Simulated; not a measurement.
# NaFeN (P6_3mc): bands and screening cutoff converge together

Can the band sum of G0W0 be converged at a fixed screening cutoff? A test on NaFeN (P6_3mc).

Method: G0W0 on PBE, plane waves, PAW; PAW set soft_1.

In doubt: one-shot GW on d or f shells is unsure, so the values of those runs are not to be relied on.

### 1. Set-up

It takes space group P6_3mc (No. 186, hexagonal). Conventional cell: a = 2.979 Å, b = 2.979 Å, c = 9.678 Å, α = 90.00°, β = 90.00°, γ = 120.00°. Nearest to Na lie 4 N at 2.55 to 2.95 Å and 3 Fe at 2.91 Å and 6 Na at 2.98 Å. Nearest to Fe lie 3 N at 1.78 Å. Nearest to N lie 3 Fe at 1.78 Å and 4 Na at 2.55 to 2.95 Å. Farther neighbours and most contacts between anions are not listed.

As a file:

```cif
data_structure
_symmetry_space_group_name_H-M 'P 1'
_symmetry_Int_Tables_number 1
_cell_length_a 2.9792
_cell_length_b 2.9792
_cell_length_c 9.6776
_cell_angle_alpha 90.000
_cell_angle_beta 90.000
_cell_angle_gamma 120.000
_cell_volume 74.39
loop_
_atom_site_label
_atom_site_type_symbol
_atom_site_fract_x
_atom_site_fract_y
_atom_site_fract_z
_atom_site_occupancy
Na1 Na 0.66667 0.33333 0.76069 1
Na2 Na 0.33333 0.66667 0.26069 1
Fe3 Fe 0.00000 0.00000 0.51817 1
Fe4 Fe 0.00000 0.00000 0.01817 1
N5 N 0.33333 0.66667 0.56578 1
N6 N 0.66667 0.33333 0.06578 1
```

The cell and positions are those that the Materials Project relaxed with its own functionals (PBE, PBE+U or r2SCAN), kept fixed.

### 2. 59 empty bands, screening to 50 eV

G0W0 replaces the xc potential by the self-energy, built once from these orbitals. Only a window of levels is corrected, while the sums run over the empty bands that the input names. This step takes PAW set soft_1 files.

Input file input.yaml:

```yaml
crystal:
  lattice:
    - [2.9791986867, 0.0, 0.0]
    - [-1.4895993434, 2.5800617456, 0.0]
    - [0.0, 0.0, 9.67759076]
  atoms:
    - { symbol: Na, position: [0.66666667, 0.33333333, 0.76069016] }
    - { symbol: Na, position: [0.33333333, 0.66666667, 0.26069016] }
    - { symbol: Fe, position: [0.0, 0.0, 0.51816637] }
    - { symbol: Fe, position: [0.0, 0.0, 0.01816637] }
    - { symbol: "N", position: [0.33333333, 0.66666667, 0.56578347] }
    - { symbol: "N", position: [0.66666667, 0.33333333, 0.06578347] }
kpoints:
  mp_grid: { grid: [6, 6, 2] }
hamiltonian:
  xc: pbe
  pseudopotentials: { kind: paw, paw: { folder: soft_1 } }
scf:
  occupations: { method: fixed }
gw:
  n_empty_bands: 59
  ecut_chi: 50
  qp_bands: [v2, c2]
  qp_kpoints: band_edges
  screening: { model: contour_deformation }
```

Launch:

```console
dft run input.yaml --threads 2 --pin off --max-ram 92160MiB --backend cuda --events-out ev --progress --plain --runs-dir out --devices 1 --max-vram 13GiB
```

Numbers of over 12 decimals in the logs are rounded to 6 here.

The log of the run:

```text
GPUs: using 1 of 1 available (devices: 1).
Engine: dft, x86_64-unknown-linux-gnu
Pseudopotentials: kind: paw
Pseudopotential: Na, paw, valence charge 9, recommended cutoff 420 eV (normal), soft_1/Na.paw
Pseudopotential: Fe, paw, valence charge 16, recommended cutoff 420 eV (normal), soft_1/Fe.paw
Pseudopotential: N, paw, valence charge 5, recommended cutoff 420 eV (normal), soft_1/N.paw
Functional definition: PBE
  parameter kappa = 0.804
  parameter beta = 0.066725
  exchange = pbe_x(kappa = kappa, mu = beta*pi^2/3)
  correlation = pbe_c(beta = beta)
device memory: the entry about to start is reckoned to put 1.0 GiB on a device that reports 48.8 GiB free (of which the cap on the GPU budget leaves the run 13.0 GiB)
GPU FFT provider: cuFFT
GPU libraries: cuBLAS 13.8.2, cuFFT 12.4.0, cuSOLVER 12.3.4
Crystal: 6 atoms, lattice volume = 74.387 Å³
Basis set: ecut = 420 eV, 1401 PW (Γ)
Bands: 36, of which v1, the nominal top of the filled ones, is band 30 counted from 1 (29 counted from 0)
Symmetry: 12 space group operations
Space group: P63mc (ITA 186), of the structure as read, at distance tolerance 4.2e-5 Å
k-points: 14 of 72
Non-local potential: Na, projectors of the file, l = 0: 3, l = 1: 2, l = 2: 1
Non-local potential: Fe, projectors of the file, l = 0: 3, l = 1: 2, l = 2: 3, l = 3: 1
Non-local potential: N, projectors of the file, l = 0: 2, l = 1: 2, l = 2: 1
PAW form: soft (Blöchl's): semilocal exchange-correlation on the pseudo side does not see the compensation charge
PAW one-centre angular grid: Na, 110 points (default); XC on 64 Gauss nodes
PAW one-centre angular grid: Fe, 590 points (default); XC on 64 Gauss nodes
PAW one-centre angular grid: N, 110 points (default); XC on 64 Gauss nodes
Initial density: superposition of atomic densities (chi_scale 0.1, normalization cell, long waves kept (reshape's long-wave potential 0.09 eV rms))
Initial wavefunctions: pseudopotential atomic-orbital guess
GPU buffer pool allocated for 28800 grid points (all kernels)
GPU transforms: local potential and band sums: pruned to the plane-wave sphere, on 20×20×72
Functional: x = pbe(κ = 0.804, μ = 0.219515), c = pbe(β = 0.066725)
SCF iter   1: F=—  HF=-12703.154675 eV  |F-HF|=—  |Δ(HF+E_count)|=         —  Δρ=8.00e-2  dr2=2.84e0  ethr=3.10e-3  ⟨swp⟩=4.0  Hψ=1466  notcnv=0  defer=27
preconditioner: auto → Resta (q_TF=auto, 2.632 Å⁻¹)  ε∞=5.1  [insulator: Δε(μ)=0.298 eV  Ē_g=13.390 eV  n_scr=26 (ndim 8)  ℏωp=27.2 eV  f_vac=0.000  ε∞_Penn≈5.1]
SCF iter   2: F=—  HF=-12702.767542 eV  |F-HF|=—  |Δ(HF+E_count)|=   3.87e-1  Δρ=7.51e-2  dr2=3.34e0  ethr=3.10e-3  ⟨swp⟩=2.6  Hψ=964  notcnv=0  defer=40
SCF iter   3: F=—  HF=-12702.459567 eV  |F-HF|=—  |Δ(HF+E_count)|=   3.08e-1  Δρ=3.94e-2  dr2=9.50e-1  ethr=3.10e-3  ⟨swp⟩=2.9  Hψ=919  notcnv=0  defer=36
SCF iter   4: F=—  HF=-12702.330346 eV  |F-HF|=—  |Δ(HF+E_count)|=   1.29e-1  Δρ=1.68e-2  dr2=1.72e-1  ethr=1.58e-3  ⟨swp⟩=2.0  Hψ=599  notcnv=0  defer=55
SCF iter   5: F=—  HF=-12702.304445 eV  |F-HF|=—  |Δ(HF+E_count)|=   2.59e-2  Δρ=5.04e-3  dr2=1.80e-2  ethr=2.87e-4  ⟨swp⟩=2.4  Hψ=691  notcnv=0  defer=56
SCF iter   6: F=—  HF=-12702.302903 eV  |F-HF|=—  |Δ(HF+E_count)|=   1.54e-3  Δρ=7.18e-4  dr2=4.13e-4  ethr=3.00e-5  ⟨swp⟩=2.2  Hψ=679  notcnv=0  defer=56
SCF iter   7: F=—  HF=-12702.303047 eV  |F-HF|=—  |Δ(HF+E_count)|=   1.44e-4  Δρ=2.32e-4  dr2=3.66e-5  ethr=6.88e-7  ⟨swp⟩=2.2  Hψ=693  notcnv=0  defer=53
SCF iter   8: F=—  HF=-12702.303056 eV  |F-HF|=—  |Δ(HF+E_count)|=   8.21e-6  Δρ=5.14e-5  dr2=2.58e-6  ethr=6.11e-8  ⟨swp⟩=2.0  Hψ=646  notcnv=0  defer=28
SCF iter   9: F=—  HF=-12702.303056 eV  |F-HF|=—  |Δ(HF+E_count)|=   4.08e-7  Δρ=9.90e-6  dr2=1.16e-7  ethr=4.29e-9  ⟨swp⟩=2.0  Hψ=667  notcnv=0  defer=28
SCF iter  10: F=-12702.303056 eV  HF=-12702.303056 eV  |F-HF|=4.63e-8  |Δ(HF+E_count)|=   3.28e-8  Δρ=8.97e-6  dr2=4.89e-8  ethr=1.67e-10  ⟨swp⟩=7.9  Hψ=1528  notcnv=0
[...]
E_vxc        = -531.347842  (∫ρ·V_xc dr)
  E_paw        = -3604.444556  (= ΣΔE_a)
  E_vpaw       = -886.175035  (= ΣTr[D̂ρ^β])
  E_aug_tail   = -0.000395  (compensation charges beyond the density's cutoff)
  E_ewald      = -5495.490010
  E_smearing   = -0.000000  (= −TS)
  E_closure    = 0.000000  (closes the sum)
  Σ components = -12702.303056   (vs F -12702.303056, Δ=0.00e0)
--- Band table (eV; the first three rows and the last of 14) ---
  k-point 0: bands = [... 26 lower, 9.2915, 9.2915, 9.2960, 9.2960, 11.7577, 12.4722, 14.0567, 14.0567, ... 2 higher]
  k-point 1: bands = [... 26 lower, 9.2938, 9.2938, 9.2938, 9.2938, 12.0136, 12.0136, 14.0659, 14.0659, ... 2 higher]
  k-point 2: bands = [... 26 lower, 9.2290, 9.2322, 9.2779, 9.5448, 11.8944, 12.3510, 12.9117, 13.1810, ... 2 higher]
  k-point 13: bands = [... 26 lower, 9.0497, 9.0497, 9.5778, 9.5778, 10.2607, 10.2607, 11.2590, 11.2590, ... 2 higher]
--- G₀W₀: contour deformation, 8 samples at zero and on the imaginary axis and 1 off it, 72 q-points, 59 empty bands' worth ---
  eigenvalues of the whole cell's RPA ε∞ on this k-mesh (on a slab, of 1 + 4πα/V) = 6.0207, 33.9611, 33.9611; static W/v taken at q = 0 is 0.026622
  bands read: the sum over 89 bands ends inside a degenerate multiplet in 7 slots, whose members it reads at an even weight; the widest, k=1: bands 89 to 90 (counted from 1) at 1/2 each
  gw.qp_kpoints: band_edges: 14 of 14 stored k-points solved, in 1 pass; an edge of the gap read off the rows below is read off those points alone
  `?` marks the rows in doubt; gw_qp.tsv's column doubts and the gw_qp event give each row's grounds
    ik  band        ε_KS         Σx   Σc(E_QP)       V_xc       Z   E_QP_lin       E_QP  E_QP is
     0    29      9.2960   -34.4780     5.0710   -30.3167  0.5872    10.1633    10.2057  root ?
     0    30      9.2960   -34.4780     5.0710   -30.3167  0.5872    10.1633    10.2057  root ?
     0    31     11.7577   -21.8950    -2.6925   -25.4701  0.6615    12.6508    12.6403  root
     0    32     12.4722   -13.2982    -3.7592   -17.7984  0.6682    13.1741    13.2133  root
     1    29      9.2938   -34.4654     5.0693   -30.3041  0.5867    10.1589    10.2018  root ?
     1    30      9.2938   -34.4654     5.0693   -30.3041  0.5867    10.1589    10.2018  root ?
     1    31     12.0136   -18.6657    -3.1421   -22.6242  0.6663    12.8272    12.8301  root
     1    32     12.0136   -18.6657    -3.1421   -22.6242  0.6663    12.8272    12.8301  root
     2    29      9.2779   -31.2024     4.3409   -27.6665  0.6003    10.0497    10.0830  root
     2    30      9.5448   -30.9226     3.9749   -27.7658  0.6157    10.3367    10.3630  root
     2    31     11.8944   -20.7018    -2.8332   -24.3716  0.6626    12.7313    12.7310  root
     2    32     12.3510   -15.8152    -3.8898   -20.5593  0.6676    13.2004    13.2053  root
     3    29      9.4393   -31.1444     4.1453   -27.8149  0.6097    10.2257    10.2552  root
     3    30      9.4393   -31.1444     4.1453   -27.8149  0.6097    10.2257    10.2552  root
     3    31     12.1149   -18.1068    -3.3104   -22.2414  0.6641    12.9313    12.9391  root
     3    32     12.1149   -18.1068    -3.3104   -22.2414  0.6641    12.9313    12.9391  root
     4    29      9.3495   -25.7728     2.7660   -23.7031  0.6364    10.0248    10.0458  root
     4    30      9.6576   -26.7027     2.2626   -25.2887  0.6468    10.4863    10.5062  root
[...]
6    29      9.3253   -34.6037     4.7760   -30.7409  0.5972    10.2035    10.2386  root ?
     6    30      9.3258   -34.5966     4.7664   -30.7429  0.5973    10.2036    10.2386  root ?
[...]
7    29      9.3255   -34.6000     4.7712   -30.7419  0.5973    10.2036    10.2387  root ?
     7    30      9.3255   -34.6000     4.7712   -30.7419  0.5973    10.2036    10.2387  root ?
[...]
10    29      9.2263   -32.9300     4.4398   -29.3779  0.5977    10.0759    10.1141  root ?
    10    30      9.2408   -32.5926     4.4229   -29.0397  0.5999    10.0748    10.1109  root ?
[...]
11    29      9.2328   -32.7092     4.4056   -29.1821  0.5987    10.0741    10.1114  root ?
    11    30      9.2328   -32.7092     4.4056   -29.1821  0.5987    10.0741    10.1114  root ?
[...]
12    32     10.2612   -24.8198    -3.2637   -29.3543  0.6329    11.5714    11.5319  root
    13    29      9.5778   -29.9869     3.8213   -26.9029  0.6243    10.2948    10.3150  root
    13    30      9.5778   -29.9869     3.8213   -26.9029  0.6243    10.2948    10.3150  root
    13    31     10.2607   -24.8420    -3.2551   -29.3675  0.6329    11.5706    11.5312  root
    13    32     10.2607   -24.8420    -3.2551   -29.3675  0.6329    11.5706    11.5312  root
[key lines of the parts left out:]
SCF converged after 10 iterations
Free energy (F): -12702.303056 eV
Fermi energy:    9.924069 eV
```

Run time: 12 s. Hardware: 1 × NVIDIA H100 80GB HBM3 (shared by 6 runs) with 2 threads of AMD EPYC 7R13 (Zen 3), shared host; peak memory 1.1 GiB.

Numbers from this step:

| Property | Result |
| --- | --- |
| bands summed | 89 |
| RPA ε∞ on this mesh (eigenvalues) | 6.021, 33.96, 33.96 |
| plane waves in the screening matrix | 65 |
| q-points in the mesh | 72 |
| G0W0 gap on the mesh | 0.8185 eV |
| k of the valence top | 0.1667, 0.1667, 0 |
| k of the conduction bottom | 0.3333, 0.3333, -0.5 |
| starting gap on the mesh | 0.3366 eV |
| Z at the valence top | 0.6455 |
| Z at the conduction bottom | 0.6329 |
| least direct G0W0 gap on the computed points | 1.215 eV |

The gap on the mesh goes from 0.34 eV to 0.82 eV, a correction of +0.48 eV. Between the two edge states, bare exchange in place of the xc potential would open the gap by 6.34 eV, and correlation takes back 5.86 eV.

### 3. 310 empty bands, screening to 50 eV

Changes to input.yaml since step 2:

```diff
@@ -20,3 +20,3 @@
 gw:
-  n_empty_bands: 59
+  n_empty_bands: 310
   ecut_chi: 50
```

The log of the run:

```text
GPUs: using 1 of 1 available (devices: 1).
[...]
GPU FFT provider: cuFFT
GPU libraries: cuBLAS 13.8.2, cuFFT 12.4.0, cuSOLVER 12.3.4
Crystal: 6 atoms, lattice volume = 74.387 Å³
Basis set: ecut = 420 eV, 1401 PW (Γ)
Bands: 36, of which v1, the nominal top of the filled ones, is band 30 counted from 1 (29 counted from 0)
Symmetry: 12 space group operations
[...]
k-points: 14 of 72
[...]
7    30      9.3255   -34.6000     4.5773   -30.7419  0.5998    10.0216    10.0449  root ?
[...]
13    29      9.5778   -29.9869     3.6220   -26.9029  0.6270    10.1041    10.1157  root
    13    30      9.5778   -29.9869     3.6220   -26.9029  0.6270    10.1041    10.1157  root
    13    31     10.2607   -24.8420    -3.4389   -29.3675  0.6354    11.3688    11.3473  root
    13    32     10.2607   -24.8420    -3.4389   -29.3675  0.6354    11.3688    11.3473  root
[key lines of the parts left out:]
SCF converged after 10 iterations
Free energy (F): -12702.303056 eV
Fermi energy:    9.924069 eV
```

The job ended after 19 s (1 × NVIDIA H100 80GB HBM3 (shared by 6 runs) with 2 threads; peak memory 1.3 GiB; 22 s of CPU time).

This step gave:

```
bands summed                                 : 340
RPA ε∞ on this mesh (eigenvalues)            : 6.059, 34.02, 34.02
plane waves in the screening matrix          : 65
G0W0 gap on the mesh                         : 0.8496 eV
k of the valence top                         : 0.1667, 0.1667, 0
k of the conduction bottom                   : 0.3333, 0.3333, -0.5
starting gap on the mesh                     : 0.3366 eV
least direct G0W0 gap on the computed points : 1.230 eV
```

Against the run with 6×6×2 mesh, 59 empty bands, screening to 50 eV, PAW set soft_1 files, the gap moves by +0.03 eV.

### 4. 168 empty bands, screening to 100 eV

Bands and screening cutoff are moved together, since each hides the error of the other.

Changes to input.yaml since step 3:

```diff
@@ -20,4 +20,4 @@
 gw:
-  n_empty_bands: 310
-  ecut_chi: 50
+  n_empty_bands: 168
+  ecut_chi: 100
   qp_bands: [v2, c2]
```

The log of the run:

```text
GPUs: using 1 of 1 available (devices: 1).
[...]
GPU FFT provider: cuFFT
GPU libraries: cuBLAS 13.8.2, cuFFT 12.4.0, cuSOLVER 12.3.4
Crystal: 6 atoms, lattice volume = 74.387 Å³
Basis set: ecut = 420 eV, 1401 PW (Γ)
Bands: 36, of which v1, the nominal top of the filled ones, is band 30 counted from 1 (29 counted from 0)
Symmetry: 12 space group operations
[...]
k-points: 14 of 72
[...]
11    30      9.2328   -32.7092     4.2743   -29.1821  0.5882     9.9502     9.9801  root ?
[...]
13    29      9.5778   -29.9869     3.6972   -26.9029  0.6151    10.1757    10.1909  root
    13    30      9.5778   -29.9869     3.6972   -26.9029  0.6151    10.1757    10.1909  root
    13    31     10.2607   -24.8420    -3.5667   -29.3675  0.6233    11.2307    11.2195  root
    13    32     10.2607   -24.8420    -3.5667   -29.3675  0.6233    11.2307    11.2195  root
[key lines of the parts left out:]
SCF converged after 10 iterations
Free energy (F): -12702.303056 eV
Fermi energy:    9.924069 eV
```

Elapsed: 17 s, on 1 × NVIDIA H100 80GB HBM3 (shared by 6 runs) with 2 threads; peak memory 1.2 GiB.

The G0W0 gap on the mesh is 0.721 eV.

### 5. 877 empty bands, screening to 100 eV

Changes to input.yaml since step 4:

```diff
@@ -20,3 +20,3 @@
 gw:
-  n_empty_bands: 168
+  n_empty_bands: 877
   ecut_chi: 100
```

The log of the run:

```text
GPUs: using 1 of 1 available (devices: 1).
[...]
GPU FFT provider: cuFFT
GPU libraries: cuBLAS 13.8.2, cuFFT 12.4.0, cuSOLVER 12.3.4
Crystal: 6 atoms, lattice volume = 74.387 Å³
Basis set: ecut = 420 eV, 1401 PW (Γ)
Bands: 36, of which v1, the nominal top of the filled ones, is band 30 counted from 1 (29 counted from 0)
Symmetry: 12 space group operations
[...]
k-points: 14 of 72
[...]
11    32     10.6128   -24.0517    -2.6614   -27.3410  0.6234    11.2919    11.2408  root ?
[...]
13    29      9.5778   -29.9869     3.5698   -26.9029  0.6158    10.0534    10.0635  root
    13    30      9.5778   -29.9869     3.5698   -26.9029  0.6158    10.0534    10.0635  root
    13    31     10.2607   -24.8420    -3.6852   -29.3675  0.6240    11.1004    11.1010  root
    13    32     10.2607   -24.8420    -3.6852   -29.3675  0.6240    11.1004    11.1010  root
[key lines of the parts left out:]
SCF converged after 10 iterations
Free energy (F): -12702.303056 eV
Fermi energy:    9.924069 eV
```

Elapsed: 65 s, on 1 × NVIDIA H100 80GB HBM3 (shared by 6 runs) with 2 threads; peak memory 2 GiB; 90 s of CPU time.

The G0W0 gap on the mesh is 0.734 eV.

### 6. 59 empty bands, screening to 150 eV

Changes to input.yaml since step 5:

```diff
@@ -20,4 +20,4 @@
 gw:
-  n_empty_bands: 877
-  ecut_chi: 100
+  n_empty_bands: 59
+  ecut_chi: 150
   qp_bands: [v2, c2]
```

The log of the run:

```text
GPUs: using 1 of 1 available (devices: 1).
[...]
GPU FFT provider: cuFFT
GPU libraries: cuBLAS 13.8.2, cuFFT 12.4.0, cuSOLVER 12.3.4
Crystal: 6 atoms, lattice volume = 74.387 Å³
Basis set: ecut = 420 eV, 1401 PW (Γ)
Bands: 36, of which v1, the nominal top of the filled ones, is band 30 counted from 1 (29 counted from 0)
Symmetry: 12 space group operations
[...]
k-points: 14 of 72
[...]
11    30      9.2328   -32.7092     4.5869   -29.1821  0.5751    10.2361    10.2926  root ?
[...]
13    29      9.5778   -29.9869     4.0021   -26.9029  0.6038    10.4642    10.4958  root
    13    30      9.5778   -29.9869     4.0021   -26.9029  0.6038    10.4642    10.4958  root
    13    31     10.2607   -24.8420    -3.3275   -29.3675  0.6124    11.4928    11.4588  root
    13    32     10.2607   -24.8420    -3.3275   -29.3675  0.6124    11.4928    11.4588  root
[key lines of the parts left out:]
SCF converged after 10 iterations
Free energy (F): -12702.303056 eV
Fermi energy:    9.924069 eV
```

Run time: 16 s. Hardware: 1 × NVIDIA H100 80GB HBM3 (shared by 6 runs) with 2 threads; peak memory 1.3 GiB; 8.8 s of CPU time.

The G0W0 gap on the mesh is 0.658 eV.

### 7. 310 empty bands, screening to 150 eV

Changes to input.yaml since step 6:

```diff
@@ -20,3 +20,3 @@
 gw:
-  n_empty_bands: 59
+  n_empty_bands: 310
   ecut_chi: 150
```

The log of the run:

```text
GPUs: using 1 of 1 available (devices: 1).
[...]
GPU FFT provider: cuFFT
GPU libraries: cuBLAS 13.8.2, cuFFT 12.4.0, cuSOLVER 12.3.4
Crystal: 6 atoms, lattice volume = 74.387 Å³
Basis set: ecut = 420 eV, 1401 PW (Γ)
Bands: 36, of which v1, the nominal top of the filled ones, is band 30 counted from 1 (29 counted from 0)
Symmetry: 12 space group operations
[...]
k-points: 14 of 72
[...]
11    30      9.2328   -32.7092     4.1712   -29.1821  0.5798     9.8525     9.8769  root ?
[...]
13    29      9.5778   -29.9869     3.5901   -26.9029  0.6080    10.0725    10.0838  root
    13    30      9.5778   -29.9869     3.5901   -26.9029  0.6080    10.0725    10.0838  root
    13    31     10.2607   -24.8420    -3.7156   -29.3675  0.6168    11.0654    11.0707  root
    13    32     10.2607   -24.8420    -3.7156   -29.3675  0.6168    11.0654    11.0707  root
[key lines of the parts left out:]
SCF converged after 10 iterations
Free energy (F): -12702.303056 eV
Fermi energy:    9.924069 eV
```

Elapsed: 37 s, on 1 × NVIDIA H100 80GB HBM3 (shared by 6 runs) with 2 threads; peak memory 1.4 GiB; 55 s of CPU time.

The G0W0 gap on the mesh is 0.701 eV.

(Continued in part 2 of 2.)

[Paths, hosts, dates, memory and timing lines, banners, echoed tables and standing remarks are left out of the program output.]

[Logs are printed without paths, hosts, clocks, repeated set-up lines and the standing remarks that a program may print on its own settings, such as how far it seeks lower states.]

[Runs of the session that timed out or met a known fault of the program may be left out.]

[Cells called generated may have been cut or substituted from an entry of the Crystallography Open Database or the Materials Project.]

[Hosts, paths, dates, database ids (printed as entryN), source tags and the programs' standing remarks are cut or masked in the printed files.]
